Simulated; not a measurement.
# Predicting a coupling of FeNi3 from a short series in isotropic strain

How does one exchange coupling of FeNi3 follow strain? One row of the series is withheld as a test of the fit.

Program: an electronic-structure code. Level of theory: LDA; plane-wave spin-polarised DFT, collinear, default PAW files, exchange couplings from one run's states. Results are calculated unless marked as measured.

In doubt: couplings from runs with rigid moments are approximate, which bears on exchange couplings and what follows from them.

## Step 1: The structure

Symmetry: I4/mmm, No. 139, tetragonal system. The conventional cell has a = 3.534 Å, b = 3.534 Å, c = 7.079 Å, α = 90.00°, β = 90.00°, γ = 90.00°. Nearest to Fe lie 12 Ni at 2.50 Å. Nearest to Ni lie 4 Fe at 2.50 Å and 8 Ni at 2.50 Å. Nearest to Ni lie 8 Ni at 2.50 Å and 4 Fe at 2.50 Å. Farther neighbours are not listed.

Structure file:

```cif
data_structure
_symmetry_space_group_name_H-M 'P 1'
_symmetry_Int_Tables_number 1
_cell_length_a 4.3328
_cell_length_b 4.3328
_cell_length_c 4.3328
_cell_angle_alpha 131.865
_cell_angle_beta 131.865
_cell_angle_gamma 70.443
_cell_volume 44.21
loop_
_atom_site_label
_atom_site_type_symbol
_atom_site_fract_x
_atom_site_fract_y
_atom_site_fract_z
_atom_site_occupancy
Fe1 Fe 0.00000 0.00000 0.00000 1
Ni2 Ni 0.50000 0.50000 0.00000 1
Ni3 Ni 0.75000 0.25000 0.50000 1
Ni4 Ni 0.25000 0.75000 0.50000 1
```

## Step 2: The reference run

Input file input.yaml:

```yaml
crystal:
  lattice:
    - [-1.766979, 1.766979, 3.539592]
    - [1.766979, -1.766979, 3.539592]
    - [1.766979, 1.766979, -3.539592]
  atoms:
    - { symbol: Fe, position: [0.0, 0.0, 0.0], spin: 2.7 }
    - { symbol: Ni, position: [0.5, 0.5, 0.0], spin: 0.6 }
    - { symbol: Ni, position: [0.75, 0.25, 0.5], spin: 0.6 }
    - { symbol: Ni, position: [0.25, 0.75, 0.5], spin: 0.6 }
magnetization:
  spin_polarized: true
kpoints:
  mp_grid: { grid: [16, 16, 16] }
  band_path:
    path:
      - [0.0, 0.0, 0.0]
      - [0.0, 0.0, 0.5]
      - [0.25, 0.25, 0.25]
      - [0.0, 0.5, 0.0]
      - [0.0, 0.0, 0.0]
      - [0.5, 0.5, -0.5]
      - [0.3123011947, 0.6876988053, -0.3123011947]
    npoints: 11
hamiltonian:
  xc: lda
scf:
  occupations: { method: fermi_dirac, width: 0.1 }
  lower_state_search: "off"
output:
  write_bands: true
  eigenstates:
    nscf_kmesh: { grid: [16, 16, 16] }
    top_band: c70
    exchange_couplings: { magnetic: [{ species: Fe }, { species: Ni }] }
checkpoint:
  read: ground.run
```

The run is started by

```
> dft run input.yaml --threads 4 --pin off --max-ram 8192MiB --backend cpu --events-out ev --progress --plain --runs-dir out
```

Numbers of over 12 decimals in the logs are rounded to 6 here.

What it wrote:

```text
[...]
k-point 0 ↑: bands = [... 31 lower, 16.5879, 17.2365, 17.3929, 17.4279, 17.4520, 17.4520, 20.1101, 25.4619, ... 6 higher]
  k-point 1 ↑: bands = [... 31 lower, 16.5873, 17.1911, 17.2132, 17.3412, 17.3686, 17.4348, 20.4507, 24.7444, ... 6 higher]
  k-point 2 ↑: bands = [... 31 lower, 16.5787, 16.7122, 17.0643, 17.2298, 17.2432, 17.3835, 21.2575, 23.5328, ... 6 higher]
  k-point 348 ↓: bands = [... 31 lower, 17.8255, 18.1711, 18.8216, 18.9777, 18.9902, 18.9902, 19.2726, 20.2923, ... 6 higher]
[key lines of the parts left out:]
SCF converged after 2 iterations
Magnetization: 4.4761 μB (37.2380 up, 32.7620 down)
Free energy (F): -21740.188052 eV
Fermi energy:    17.832769 eV
```

It took 7 min on 4 threads of Arm Neoverse V2, shared host; peak memory 2 GiB.

No rotation is typed; constrained moments failed or did not fit here, and the run fell back to rigid ones.

The state is ferromagnetic, the couplings are taken by the formula for rigid moments, and E = −Σ J_ij e_i·e_j over ordered pairs of unit vectors. The series follows the Fe–Fe pairs at 3.53 Å that are the strongest in this run. The other runs scale the cell and the atoms with it by 1 + ε, without relaxing, and converge the same order anew.

## Step 3: The series

| strain ε (%) | J (meV) | mean-field temperature (K) | largest moment (μB) | cheapest rotation on the mesh | gap |
| --- | --- | --- | --- | --- | --- |
| -4 | 10.19 | 698 | 2.51 | not negative | none |
| -2 | ? | ? | ? | ? | ? |
| 0 | 8.952 | 759 | 2.73 | not negative | none |
| +2 | 8.23 | 759 | 2.82 | not negative | none |

The cheapest rotation is the lowest energy of a small turn of the moments; a negative one marks a state that is not the lowest by its couplings. Wanted: J at strain ε = -2 %.

## Step 4: The fit

J is a net of several terms, and no law is assured; as a first guess try a power of the distance, |J| ∝ d^(−n), a straight line of ln|J| against ln(1 + ε): ln|J| = a + b ln(1 + ε), with n = −b.

| x = ln(1 + ε) | y = ln\|J\| | x − x̄ | y − ȳ | fit |
| --- | --- | --- | --- | --- |
| -0.04082 | 2.321 | -0.0338 | 0.114 | 2.324 |
| 0 | 2.192 | 0.00701 | -0.0151 | 2.183 |
| 0.01980 | 2.108 | 0.0268 | -0.0992 | 2.114 |

With x̄ = -0.007006 and ȳ = 2.207, least squares gives b = Σ(x − x̄)(y − ȳ)/Σ(x − x̄)² = -3.471 and a = ȳ − b x̄ = 2.183. At x = -0.02020 the line gives y = 2.253, so J = 9.51 meV.

## Step 5: Results

```yaml
j_predicted_by_the_fit: 9.51 meV
j_of_the_withheld_run: 9.66 meV
mean_field_temperature_of_the_withheld_run: 743 K
largest_moment_of_the_withheld_run: 2.63 μB
its_cheapest_rotation_and_gap: not negative, none
```

**Reading.** The fit predicts 9.51 meV, and the withheld run gave 9.66 meV: a miss of 1.5 %. The line holds the rows used within 1 % of J. The mean exponent is n = 3.5; between neighbouring rows it runs from 3.2 to 4.2. At +2 another pair is stronger than the one followed.

What this leaves open: Computed site moments are counted inside spheres whose size follows the cell. Couplings at rigid moments can miss size and sign. Atoms were strained with the cell and not relaxed. Temperatures are mean-field values for classical spins, which lie above the model's own transition. The cell is a computed entry of a database, at its computed volume; whether it is the phase that this substance takes at low temperature was not checked, so the results belong to this structure alone. The program's own search for lower states was off in the run that this rests on.

[Logs and program files are shortened in this print: banners, set-up blocks, solver, clock and traceback lines can be left out without a mark of their own.]

[Logs are printed without paths, hosts, clocks, repeated set-up lines and the standing remarks that a program may print on its own settings, such as how far it seeks lower states.]

[Hosts, paths, dates, database ids (printed as entryN), source tags and the programs' standing remarks are cut or masked in the printed files.]

[Where a cell is said to come from a database of computed structures, the database is the Materials Project.]
